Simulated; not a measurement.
# GdAlNi4: which magnetic order is lowest

Does GdAlNi4 prefer parallel or opposed moments?

Method: PBEsol with U = 6 eV on Gd f; plane-wave spin-polarised DFT, collinear, default PAW files, self-consistent single point.

**1. Set-up**

It takes space group Cmmm (No. 65, orthorhombic). The conventional cell has a = 4.997 Å, b = 8.390 Å, c = 3.986 Å, α = 90.00°, β = 90.00°, γ = 90.00°. Gd has 6 Ni at 2.78 to 2.87 Å nearest. Nearest to Al lie 8 Ni at 2.44 Å. Nearest to Ni lie 2 Al at 2.44 Å and 7 Ni at 2.45 to 2.85 Å and 3 Gd at 2.78 to 2.87 Å. Nearest to Ni lie 2 Al at 2.44 Å and 6 Ni at 2.45 to 2.50 Å. Farther neighbours are not listed.

**2. Start 1: ferro +++++**

A self-consistent run from these starting moments shows which magnetic state they lead to.

All moments start parallel, the simplest order.

Input file input.yaml:

```yaml
crystal:
  lattice:
    - [2.4986082965, -4.1950736075, 0.0]
    - [2.4986082965, 4.1950736075, 0.0]
    - [0.0, 0.0, 3.98583324]
  atoms:
    - { symbol: Gd, position: [0.5, 0.5, 0.0], spin: 7.0 }
    - { symbol: Al, position: [0.0, 0.0, 0.5] }
    - { symbol: Ni, position: [0.16831629, 0.83168371, 0.0], spin: 1.0 }
    - { symbol: Ni, position: [0.83168371, 0.16831629, 0.0], spin: 1.0 }
    - { symbol: Ni, position: [0.0, 0.5, 0.5], spin: 1.0 }
    - { symbol: Ni, position: [0.5, 0.0, 0.5], spin: 1.0 }
magnetization:
  spin_polarized: true
kpoints:
  mp_grid: { grid: [10, 10, 12] }
hamiltonian:
  xc: pbesol
  hubbard:
    sites: [{ species: Gd, l: f, u_eff: 6.0 }]
    projectors: ortho-atomic
scf:
  occupations: { method: fermi_dirac, width: 0.1 }
  lower_state_search: "off"
checkpoint:
  write: ground.run
  compress: false
  write_wavefunctions: false
  write_every: 100000
```

Launch:

```sh
$ dft run input.yaml --threads 4 --pin off --max-ram 8192MiB --backend cpu --events-out ev --progress --plain --runs-dir out
```

Numbers of over 12 decimals in the logs are rounded to 6 here.

Log:

```text
Engine: dft, aarch64-unknown-linux-gnu
Pseudopotentials: kind: paw
Pseudopotential: Gd, paw, valence charge 18, recommended cutoff 420 eV (normal), Gd.paw
Pseudopotential: Al, paw, valence charge 3, recommended cutoff 420 eV (normal), Al.paw
Pseudopotential: Ni, paw, valence charge 18, recommended cutoff 420 eV (normal), Ni.paw
Functional definition: PBEsol
  exchange = pbesol_x
  correlation = pbesol_c
Crystal: 6 atoms, lattice volume = 83.558 Å³
Basis set: ecut = 420 eV, 1667 PW (Γ)
Bands: 63, of which v1, the nominal top of the filled ones, is band 47 counted from 1 (46 counted from 0)
Symmetry: 8 space group operations
Space group: Cmmm (ITA 65), of the structure as read, at distance tolerance 4.4e-5 Å
Magnetic group: BNS 65.481 (UNI 579), of the structure as read, at distance tolerance 4.4e-5 Å
k-points: 217 of 1200
Non-local potential: Gd, projectors of the file, l = 0: 3, l = 1: 2, l = 2: 2, l = 3: 3
Non-local potential: Al, projectors of the file, l = 0: 2, l = 1: 2, l = 2: 1
Non-local potential: Ni, projectors of the file, l = 0: 3, l = 1: 2, l = 2: 3, l = 3: 1
PAW form: soft (Blöchl's): semilocal exchange-correlation on the pseudo side does not see the compensation charge
PAW frozen core: Gd, regenerated for the run's functional, and the local potential with it (the file was generated under x = pbe(κ = 0.804, μ = 0.219515), c = pbe(β = 0.066725))
PAW frozen core: Al, regenerated for the run's functional, and the local potential with it (the file was generated under x = pbe(κ = 0.804, μ = 0.219515), c = pbe(β = 0.066725))
PAW frozen core: Ni, regenerated for the run's functional, and the local potential with it (the file was generated under x = pbe(κ = 0.804, μ = 0.219515), c = pbe(β = 0.066725))
PAW one-centre angular grid: Gd, 590 points (default); XC on 64 Gauss nodes
PAW one-centre angular grid: Al, 110 points (default); XC on 64 Gauss nodes
PAW one-centre angular grid: Ni, 590 points (default); XC on 64 Gauss nodes
Initial density: superposition of atomic densities (chi_scale 0.1, normalization cell, long waves kept (reshape's long-wave potential 0.00 eV rms))
Starting moments: Σ|m| = 11 μB on 5 of 6 sites
Initial wavefunctions: pseudopotential atomic-orbital guess
Functional: x = pbesol(κ = 0.804, μ = 0.123457), c = pbesol(β = 0.046)
SCF iter   1: F=—  HF=-32972.184727 eV  |F-HF|=—  |Δ(HF+E_count)|=         —  Δρ=1.90e-1 (↑1.76e-1 ↓1.90e-1)  dr2=3.27e0  dr2_m=2.45e1  M=8.762 μB ∫|m|=8.834 μB  β_m=0.30  ethr=3.10e-3  ⟨swp⟩=5.8  Hψ=91625  notcnv=0  defer=67
preconditioner: auto → Kerker (q_TF=auto, 2.777 Å⁻¹)  [metal: Δε(μ)=0.003 eV  Ē_g=9.318 eV  σ=0.100 eV  W_gap=0.01  n_scr=26 (ndim 8)  ℏωp=31.2 eV  f_vac=0.000  D(μ)=5.05/eV (n_scr^D=46)]
spin=Collinear: Kerker preconditioning applied to the charge; magnetization (m = ρ↑ − ρ↓) channel mixes plain (no charge-response kernel on spin).
SCF iter   2: F=—  HF=-32973.584221 eV  |F-HF|=—  |Δ(HF+E_count)|=    1.40e0  Δρ=1.51e-1 (↑1.22e-1 ↓1.51e-1)  dr2=3.04e0  dr2_m=1.37e1  M=8.181 μB ∫|m|=8.279 μB  β_m=0.30  ethr=3.10e-3  ⟨swp⟩=2.5  Hψ=47989  notcnv=0  defer=2083
SCF iter   3: F=—  HF=-32974.395097 eV  |F-HF|=—  |Δ(HF+E_count)|=   8.11e-1  Δρ=1.06e-1 (↑8.98e-2 ↓1.06e-1)  dr2=1.13e0  dr2_m=7.18e0  M=8.007 μB ∫|m|=8.104 μB  β_m=0.30  ethr=3.10e-3  ⟨swp⟩=2.0  Hψ=33011  notcnv=0  defer=2178
SCF iter   4: F=—  HF=-32974.862743 eV  |F-HF|=—  |Δ(HF+E_count)|=   4.68e-1  Δρ=7.67e-2 (↑6.66e-2 ↓7.67e-2)  dr2=6.69e-1  dr2_m=3.85e0  M=7.828 μB ∫|m|=7.931 μB  β_m=0.30  ethr=1.21e-3  ⟨swp⟩=2.2  Hψ=32560  notcnv=0  defer=2153
SCF iter   5: F=—  HF=-32974.966720 eV  |F-HF|=—  |Δ(HF+E_count)|=   1.04e-1  Δρ=5.43e-2 (↑5.42e-2 ↓5.43e-2)  dr2=5.58e-2  dr2_m=2.24e0  M=7.707 μB ∫|m|=7.808 μB  β_m=0.30  ethr=7.19e-4  ⟨swp⟩=3.0  Hψ=47110  notcnv=0  defer=2147
SCF iter   6: F=—  HF=-32975.074627 eV  |F-HF|=—  |Δ(HF+E_count)|=   1.08e-1  Δρ=4.22e-2 (↑4.22e-2 ↓3.95e-2)  dr2=1.57e-2  dr2_m=1.27e0  M=7.604 μB ∫|m|=7.700 μB  β_m=0.30  ethr=6.00e-5  ⟨swp⟩=2.5  Hψ=42543  notcnv=0  defer=2137
SCF iter   7: F=—  HF=-32975.180925 eV  |F-HF|=—  |Δ(HF+E_count)|=   1.06e-1  Δρ=3.23e-2 (↑3.23e-2 ↓2.83e-2)  dr2=1.60e-2  dr2_m=7.01e-1  M=7.524 μB ∫|m|=7.612 μB  β_m=0.30  ethr=1.69e-5  ⟨swp⟩=2.5  Hψ=52466  notcnv=0  defer=2132
SCF iter   8: F=—  HF=-32975.224516 eV  |F-HF|=—  |Δ(HF+E_count)|=   4.36e-2  Δρ=2.45e-2 (↑2.45e-2 ↓2.15e-2)  dr2=8.02e-3  dr2_m=4.05e-1  M=7.448 μB ∫|m|=7.528 μB  β_m=0.30  ethr=1.69e-5  ⟨swp⟩=2.0  Hψ=34313  notcnv=0  defer=2125
SCF iter   9: F=—  HF=-32975.247056 eV  |F-HF|=—  |Δ(HF+E_count)|=   2.25e-2  Δρ=1.80e-2 (↑1.71e-2 ↓1.80e-2)  dr2=5.68e-4  dr2_m=2.35e-1  M=7.384 μB ∫|m|=7.458 μB  β_m=0.30  ethr=8.63e-6  ⟨swp⟩=2.5  Hψ=43442  notcnv=0  defer=2113
Mixer restart at iter 9: flushing history
spin-set hold released at iteration 9 (site moments contracting): the magnetisation degrees of freedom join the quasi-Newton model from the next iteration; the mixer history was flushed
[...]
SCF iter  12: F=—  HF=-32975.290510 eV  |F-HF|=—  |Δ(HF+E_count)|=   2.14e-3  Δρ=5.99e-3 (↑4.78e-3 ↓5.99e-3)  dr2=5.83e-2  dr2_m=5.24e-3  M=7.152 μB ∫|m|=7.362 μB  β_m=0.66  ethr=6.11e-7  ⟨swp⟩=3.0  Hψ=60240  notcnv=0  defer=2072
SCF iter  13: F=—  HF=-32975.289593 eV  |F-HF|=—  |Δ(HF+E_count)|=   9.17e-4  Δρ=3.92e-3 (↑9.07e-4 ↓3.92e-3)  dr2=1.20e-2  dr2_m=1.94e-3  M=7.138 μB ∫|m|=7.399 μB  β_m=0.58  ethr=6.11e-7  ⟨swp⟩=3.0  Hψ=56783  notcnv=0  defer=2069
SCF iter  14: F=—  HF=-32975.289145 eV  |F-HF|=—  |Δ(HF+E_count)|=   4.48e-4  Δρ=2.72e-3 (↑2.72e-3 ↓1.35e-3)  dr2=9.32e-3  dr2_m=5.24e-4  M=7.121 μB ∫|m|=7.442 μB  β_m=0.42  ethr=6.11e-7  ⟨swp⟩=2.7  Hψ=51316  notcnv=0  defer=2064
SCF iter  15: F=—  HF=-32975.288143 eV  |F-HF|=—  |Δ(HF+E_count)|=   1.00e-3  Δρ=1.18e-3 (↑1.18e-3 ↓5.38e-4)  dr2=1.63e-3  dr2_m=1.29e-4  M=7.113 μB ∫|m|=7.459 μB  β_m=0.71  ethr=6.11e-7  ⟨swp⟩=2.0  Hψ=44149  notcnv=0  defer=2058
SCF iter  16: F=—  HF=-32975.288011 eV  |F-HF|=—  |Δ(HF+E_count)|=   1.32e-4  Δρ=3.06e-4 (↑3.06e-4 ↓1.35e-4)  dr2=1.07e-4  dr2_m=1.12e-5  M=7.108 μB ∫|m|=7.475 μB  β_m=0.81  ethr=6.11e-7  ⟨swp⟩=2.0  Hψ=31625  notcnv=0  defer=2058
SCF iter  17: F=—  HF=-32975.288008 eV  |F-HF|=—  |Δ(HF+E_count)|=   2.40e-6  Δρ=8.30e-5 (↑6.61e-5 ↓8.30e-5)  dr2=1.14e-5  dr2_m=4.58e-7  M=7.107 μB ∫|m|=7.481 μB  β_m=0.91  ethr=1.15e-7  ⟨swp⟩=2.1  Hψ=36449  notcnv=0  defer=2058
SCF iter  18: F=—  HF=-32975.288007 eV  |F-HF|=—  |Δ(HF+E_count)|=   1.80e-6  Δρ=1.53e-5 (↑3.11e-6 ↓1.53e-5)  dr2=1.54e-7  dr2_m=4.59e-8  M=7.107 μB ∫|m|=7.482 μB  β_m=0.95  ethr=1.22e-8  ⟨swp⟩=1.6  Hψ=27914  notcnv=0  defer=2053
iter 19 met the thresholds in force, and the SCF goes on: an eigenvalue changes by 0.87 meV, over its tolerance of 0.50 meV (output.eigenvalues, Limitations)
SCF iter  19: F=-32975.288007 eV  HF=-32975.288007 eV  |F-HF|=4.76e-8  |Δ(HF+E_count)|=   1.40e-8  Δρ=5.25e-6 (↑5.25e-6 ↓5.18e-6)  dr2=4.95e-8  dr2_m=4.47e-9  M=7.107 μB ∫|m|=7.483 μB  β_m=0.98  ethr=1.08e-10  ⟨swp⟩=3.1  Hψ=69400  notcnv=0
SCF iter  20: F=-32975.288007 eV  HF=-32975.288007 eV  |F-HF|=3.24e-9  |Δ(HF+E_count)|=   4.86e-9  Δρ=2.02e-6 (↑2.02e-6 ↓6.38e-7)  dr2=3.31e-9  dr2_m=6.38e-10  M=7.107 μB ∫|m|=7.483 μB  ethr=5.32e-11  ⟨swp⟩=2.0  Hψ=65697  notcnv=0
SCF 1 converged in 20 iterations: F = -32975.288007 eV  dr2 = 3.31e-9
  greatest PAW one-centre occupation: 1.001 electrons in one spin orbital (limit 2), on the Ni atom at site 3 (counted from 0), in its partial waves of l = 1
SCF converged after 20 iterations
an eigenvalue changed by more than its tolerance at an iteration that met the thresholds in force, so the SCF went on 1 time: the last check found none over its tolerance
Magnetization: 7.1073 μB (50.0536 up, 42.9464 down)
Absolute magnetization: 7.4833 μB (∫|ρ↑−ρ↓|, with the PAW one-centre terms)
Spin contamination: 0.1606 ħ² per cell (⟨S²⟩ above its minimum at these occupations)
Per-site moments (μB) at R_I (Å): [(7.033001, 1.147936), (0.00259193, 1.007076), (-0.041647, 1.007549), (-0.041647, 1.007549), (-0.045282, 1.007076), (-0.045282, 1.007076)]
Free energy (F): -32975.288007 eV
Harris-Foulkes:  -32975.288007 eV  (|F-HF|=3.24e-9)
Internal energy: -32975.172013 eV  (E = F + TS)
E sigma→0 (E₀):  -32975.230010 eV
Entropy (-TS):   -0.115994 eV (-19.332 meV/atom)
Fermi energy:    15.644958 eV
--- Per-component energies (eV) ---
  E_band       = -1253.722153
  E_kinetic    = 1570.971673
  E_local      = -18560.071724  (includes V_loc(G=0)·N_el)
  E_nonlocal   = 2846.186274
  E_hartree    = 7922.166486
  E_xc         = -613.262968
  E_vxc        = -724.420162  (∫ρ·V_xc dr)
  E_hubbard    = 0.126831  (on-site DFT+U / exact-exchange correction)
  E_vhub       = -20.835650  (the Hubbard potential's part of the band-sum identity)
  E_paw        = -13183.979904  (= ΣΔE_a)
  E_vpaw       = -2209.882950  (= ΣTr[D̂ρ^β])
  E_aug_tail   = 0.001946  (compensation charges beyond the density's cutoff)
  E_ewald      = -12958.780092
  E_core_change = 1.469465  (= ΣΔE_core)
  E_smearing   = -0.115994  (= −TS)
  E_closure    = -0.000000  (closes the sum)
  Σ components = -32975.288007   (vs F -32975.288007, Δ=0.00e0)
Occupation matrices written to <dir>
```

Run time: 69 s. Hardware: 4 threads of Arm Neoverse V2, shared host; peak memory 1.9 GiB; 4.4 min of CPU time.

Reading the cycles: dr2 is the Hartree energy of the density residual (eV), the measure of convergence; HF is the Harris–Foulkes estimate of the energy, which meets the free energy F at convergence.

Site moment by atom:

| atom | site moment (μB) |
| --- | --- |
| Gd1 | 7.03 |
| Al2 | 0.00 |
| Ni3 | -0.04 |
| Ni4 | -0.04 |
| Ni5 | -0.05 |
| Ni6 | -0.05 |

The run ends ferromagnetic, with moments up to 7.03 μB; some typed moments fell under 0.15 μB.

**3. Start 2: ferri +−−++**

Now an order with opposed moments, at the same cutoff and smearing.

input.yaml, as its differences from that of step 2:

```diff
@@ -8,4 +8,4 @@
     - { symbol: Al, position: [0.0, 0.0, 0.5] }
-    - { symbol: Ni, position: [0.16831629, 0.83168371, 0.0], spin: 1.0 }
-    - { symbol: Ni, position: [0.83168371, 0.16831629, 0.0], spin: 1.0 }
+    - { symbol: Ni, position: [0.16831629, 0.83168371, 0.0], spin: -1.0 }
+    - { symbol: Ni, position: [0.83168371, 0.16831629, 0.0], spin: -1.0 }
     - { symbol: Ni, position: [0.0, 0.5, 0.5], spin: 1.0 }
```

Log:

```text
[...]
Crystal: 6 atoms, lattice volume = 83.558 Å³
Basis set: ecut = 420 eV, 1667 PW (Γ)
Bands: 63, of which v1, the nominal top of the filled ones, is band 47 counted from 1 (46 counted from 0)
Symmetry: 8 space group operations
[...]
k-points: 217 of 1200
[...]
Starting moments: Σ|m| = 11 μB on 5 of 6 sites
[...]
SCF iter   1: F=—  HF=-32972.364945 eV  |F-HF|=—  |Δ(HF+E_count)|=         —  Δρ=1.91e-1 (↑1.72e-1 ↓1.91e-1)  dr2=3.18e0  dr2_m=2.41e1  M=7.675 μB ∫|m|=9.085 μB  β_m=0.30  ethr=3.10e-3  ⟨swp⟩=5.7  Hψ=91524  notcnv=0  defer=98
[...]
SCF iter  22: F=-32975.288007 eV  HF=-32975.288007 eV  |F-HF|=1.54e-8  |Δ(HF+E_count)|=   4.52e-7  Δρ=3.02e-6 (↑3.02e-6 ↓2.12e-6)  dr2=1.71e-8  dr2_m=1.66e-10  M=7.107 μB ∫|m|=7.483 μB  ethr=3.66e-11  ⟨swp⟩=1.3  Hψ=79559  notcnv=0
SCF 1 converged in 22 iterations: F = -32975.288007 eV  dr2 = 1.71e-8
[...]
SCF converged after 22 iterations
[...]
Magnetization: 7.1073 μB (50.0537 up, 42.9463 down)
Absolute magnetization: 7.4832 μB (∫|ρ↑−ρ↓|, with the PAW one-centre terms)
[...]
Per-site moments (μB) at R_I (Å): [(7.032998, 1.147936), (0.00258994, 1.007076), (-0.041631, 1.007549), (-0.041631, 1.007549), (-0.045271, 1.007076), (-0.045271, 1.007076)]
Free energy (F): -32975.288007 eV
[...]
Internal energy: -32975.172011 eV  (E = F + TS)
E sigma→0 (E₀):  -32975.230009 eV
Entropy (-TS):   -0.115996 eV (-19.333 meV/atom)
Fermi energy:    15.644982 eV
[...]
Occupation matrices written to <dir>
```

The job ended after 83 s (4 threads; peak memory 2 GiB; 5.2 min of CPU time).

Site moment by atom:

| atom | site moment (μB) |
| --- | --- |
| Gd1 | 7.03 |
| Al2 | 0.00 |
| Ni3 | -0.04 |
| Ni4 | -0.04 |
| Ni5 | -0.05 |
| Ni6 | -0.05 |

The run ends ferromagnetic, with moments up to 7.03 μB; some typed moments fell under 0.15 μB.

**4. Start 3: antiferro q=(0,1/2,0) +−+−−++−+−**

Wavevectors q are in fractions of the reciprocal vectors of the first cell as typed.

The cell is doubled to 12 atoms to hold this order.

input.yaml, the sections that differ from step 3:

```yaml
crystal:
  lattice:
    - [2.4986082965, -4.1950736075, 0.0]
    - [4.997216593, 8.390147215, 0.0]
    - [0.0, 0.0, 3.98583324]
  atoms:
    - { symbol: Gd, position: [0.5, 0.25, 0.0], spin: 7.0 }
    - { symbol: Gd, position: [0.5, 0.75, 0.0], spin: -7.0 }
    - { symbol: Al, position: [0.0, 0.0, 0.5] }
    - { symbol: Al, position: [0.0, 0.5, 0.5] }
    - { symbol: Ni, position: [0.16831629, 0.415841855, 0.0], spin: 1.0 }
    - { symbol: Ni, position: [0.16831629, 0.915841855, 0.0], spin: -1.0 }
    - { symbol: Ni, position: [0.83168371, 0.084158145, 0.0], spin: -1.0 }
    - { symbol: Ni, position: [0.83168371, 0.584158145, 0.0], spin: 1.0 }
    - { symbol: Ni, position: [0.0, 0.25, 0.5], spin: 1.0 }
    - { symbol: Ni, position: [0.0, 0.75, 0.5], spin: -1.0 }
    - { symbol: Ni, position: [0.5, 0.0, 0.5], spin: 1.0 }
    - { symbol: Ni, position: [0.5, 0.5, 0.5], spin: -1.0 }
kpoints:
  mp_grid: { grid: [10, 5, 12] }
# magnetization, hamiltonian, scf, checkpoint: as in step 3
```

Log:

```text
[...]
Crystal: 12 atoms, lattice volume = 167.116 Å³
Basis set: ecut = 420 eV, 3303 PW (Γ)
Bands: 125, of which v1, the nominal top of the filled ones, is band 93 counted from 1 (92 counted from 0)
Symmetry: 2 space group operations
[...]
k-points: 182 of 600 (time reversal used)
[...]
Starting moments: Σ|m| = 22 μB on 10 of 12 sites
[...]
Free energy (F): -65950.567168 eV
[...]
Internal energy: -65950.333205 eV  (E = F + TS)
E sigma→0 (E₀):  -65950.450186 eV
Entropy (-TS):   -0.233963 eV (-19.497 meV/atom)
Fermi energy:    15.644659 eV
[...]
Occupation matrices written to <dir>
[key lines of the parts left out:]
SCF converged after 25 iterations
Magnetization: 0.0000 μB (93.0000 up, 93.0000 down)
```

The job ended after 4.7 min (4 threads; peak memory 5 GiB; 18 min of CPU time).

Site moment by atom:

```csv
atom,site moment (μB)
Gd1,7.02
Gd2,-7.02
Al3,0.00
Al4,0.00
Ni5,-0.01
Ni6,0.01
Ni7,-0.01
Ni8,0.01
Ni9,-0.03
Ni10,0.03
Ni11,0.00
Ni12,0.00
```

The run ends antiferromagnetic, with moments up to 7.02 μB; some typed moments fell under 0.15 μB, 0.737 meV an atom above the first run in free energy.

**5. Order 4, typed as antiferro q=(0,1/2,1/2) +−+−−++−+−**

The cell is doubled to 12 atoms to hold this order.

This run holds the same structure in another cell (c 3.986 → 6.303 Å, α 90.0 → 39.2°, β 90.0 → 111.7°).

input.yaml, the sections that differ from step 4:

```yaml
crystal:
  lattice:
    - [2.4986082965, -4.1950736075, 0.0]
    - [4.997216593, 8.390147215, 0.0]
    - [2.4986082965, 4.1950736075, 3.98583324]
  atoms:
    - { symbol: Gd, position: [0.5, 0.25, 0.0], spin: 7.0 }
    - { symbol: Gd, position: [0.5, 0.75, 0.0], spin: -7.0 }
    - { symbol: Al, position: [0.0, 0.75, 0.5] }
    - { symbol: Al, position: [0.0, 0.25, 0.5] }
    - { symbol: Ni, position: [0.16831629, 0.415841855, 0.0], spin: 1.0 }
    - { symbol: Ni, position: [0.16831629, 0.915841855, 0.0], spin: -1.0 }
    - { symbol: Ni, position: [0.83168371, 0.084158145, 0.0], spin: -1.0 }
    - { symbol: Ni, position: [0.83168371, 0.584158145, 0.0], spin: 1.0 }
    - { symbol: Ni, position: [0.0, 0.0, 0.5], spin: 1.0 }
    - { symbol: Ni, position: [0.0, 0.5, 0.5], spin: -1.0 }
    - { symbol: Ni, position: [0.5, 0.75, 0.5], spin: 1.0 }
    - { symbol: Ni, position: [0.5, 0.25, 0.5], spin: -1.0 }
kpoints:
  mp_grid: { grid: [10, 8, 11] }
# magnetization, hamiltonian, scf, checkpoint: as in step 4
```

Log:

```text
Engine: dft, aarch64-unknown-linux-gnu
Pseudopotentials: kind: paw
Pseudopotential: Gd, paw, valence charge 18, recommended cutoff 420 eV (normal), Gd.paw
Pseudopotential: Al, paw, valence charge 3, recommended cutoff 420 eV (normal), Al.paw
Pseudopotential: Ni, paw, valence charge 18, recommended cutoff 420 eV (normal), Ni.paw
Functional definition: PBEsol
  exchange = pbesol_x
  correlation = pbesol_c
Error: memory limit exceeded: the `cold-start seed` phase needs 8.56 GiB against the run's memory maximum of 8.00 GiB; largest carriers: wavefunctions 5.38 GiB, hubbard atomic tables 2.62 GiB, unmodelled-tail allowance 0.36 GiB, plane-wave basis 0.09 GiB, ion tables 0.09 GiB; a later phase of this entry needs more than this one; wavefunction blocks cannot be spilled: the DFT+U terms tabulate every k-point at once
with nothing else changed it takes a maximum of at least 8.56 GiB, with nothing to spare, and 9.42 GiB leaves up to a tenth: --max-ram 9.42GiB where that set the maximum, else more of the term that did, and with no share typed, where 9.42 GiB is over 0.88 of the host's memory or its container's limit, a share of 0.88 or more that holds the maximum too (--max-ram-frac F), where one does; The budget is ten elevenths of [...]
```

The job ended after 14 s (4 threads; peak memory 3 GiB).

The program refused the input before any cycle.

The program's message: “Error: memory limit exceeded: the `cold-start seed` phase needs 8.56 GiB against the run's memory maximum of 8.00 GiB; largest carriers: wavefunctions 5.38 GiB, hubbard atomic tables 2.62 GiB, unmodel …”

The program's reason: memory limit exceeded: the `cold-start seed` phase needs 8.56 GiB against the run's memory maximum of 8.00 GiB.

(Part 1 of 2 ends here.)

[Logs and program files are shortened in this print: banners, set-up blocks, solver, clock and traceback lines can be left out without a mark of their own.]

[Logs are printed without paths, hosts, clocks, repeated set-up lines and the standing remarks that a program may print on its own settings, such as how far it seeks lower states.]

[Hosts, paths, dates, database ids (printed as entryN), source tags and the programs' standing remarks are cut or masked in the printed files.]

[Where a cell is said to come from a database of computed structures, the database is the Materials Project.]
